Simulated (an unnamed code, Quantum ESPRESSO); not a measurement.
## Equation of state of rock salt PbTe

How stiff is rock salt PbTe under hydrostatic load? Each row relaxes cell and atoms at a set pressure. The symmetry of the cell is held, so distortions that would lower it, which this phase may prefer, aren't tested. The phase is followed to these pressures whether or not it stays the stable one.

Calculated with Quantum ESPRESSO 7.5, PBEsol, GBRV 1.5 ultrasoft potentials, cutoff 680 eV, Fermi–Dirac smearing 0.02 eV, k-mesh 8×8×8, no spin polarisation, no spin-orbit coupling.

Reference cell, relaxed at zero pressure with PBEsol (Fm-3m): a = 4.5505 Å, b = 4.5505 Å, c = 4.5505 Å, α = 60.00°, β = 60.00°, γ = 60.00°.

```csv
atom,x,y,z
Pb,0.0000,0.0000,0.0000
Te,0.5000,0.5000,0.5000
```

```csv
V (Å³/atom),V/V0,P (GPa),E − E0 (meV/atom)
34.0935,1.0234,−0.992,2.3
32.6245,0.9793,0.994,2.2
32.0051,0.9607,1.988,8.1
30.0231,0.9012,5.967,56.2
29.2349,0.8776,7.961,90.5
```

V0 = 33.3139 Å³ an atom, where the residual pressure P0 is 0.000 GPa. **Question.** Fit the Birch–Murnaghan law and give the pressure and the energy at V = 30.9319 Å³ an atom, a row left out above.

With the Eulerian strain f = ½[(V0/V)^(2/3) − 1] and F = (P − P0)/[3f(1 + 2f)^(5/2)], the third-order law is the line F = B0 + (3/2) B0 (B′ − 4) f.

| f | F (GPa) |
| --- | --- |
| 0.04549 | 46.92 |
| 0.03590 | 46.59 |
| 0.01354 | 45.78 |
| 0.00702 | 45.59 |
| −0.00765 | 44.91 |

A straight line through the 5 rows: the means are 0.01886 for f and 45.958 for F, Σ(Δx)² = 0.001871 and ΣΔxΔy = 0.06947, so the slope is 0.06947/0.001871 = 37.136 and the intercept 45.958 − (37.136)(0.01886) = 45.258.

Hence B0 = 45.3 GPa and B′ = 4 + (37.1)/(1.5 × 45.3) = 4.55. For the withheld volume f = 0.02535, F = 46.20 GPa and P = 3.98 GPa. The run itself gives 3.98 GPa, so the estimate misses by 0.00 GPa, a rounding's worth.

Integrating the same law gives E − E0 = (9/2) B0 V0 f²[1 + (B′ − 4) f] + P0(V0 − V), with 1 GPa Å³ = 6.2415 meV: 27.6 meV an atom. The run itself gives 28.0 meV, so the estimate misses by 0.4 meV; the fitted rows themselves lie up to 0.7 meV off the law.

The same fit over all rows at other levels or in other programs gives B0 = 45 GPa with PBEsol (unnamed code).

Measured volume: 33.606 Å³ an atom (doi:10.1107/S0108270187091509, 298 K), so V0 is −0.9 % off. A stiffness follows the volume as d ln B/d ln V = −B′, which moves B0 by about −4 % when it is taken at the measured volume.

The calculation is for a static lattice, while measurements hold thermal and zero-point motion.

Wall times in the study that this comes from, which may hold more runs than are used here (PBEsol, TePb, 2 atoms, k-mesh 8×8×8), on shared hosts:

| program | run | cutoff | hardware | runs | wall time |
| --- | --- | --- | --- | --- | --- |
| unnamed code | cell relaxation | 600 eV | 4 threads of Arm Neoverse V1 | 1 | 5.2 s |
| unnamed code | cell relaxation and bands | 600 eV | 4 threads of Arm Neoverse V1 | 7 | 4.9 to 8.3 s each |

[Logs are printed without paths, hosts, clocks, repeated set-up lines and the standing remarks that a program may print on its own settings, such as how far it seeks lower states.]
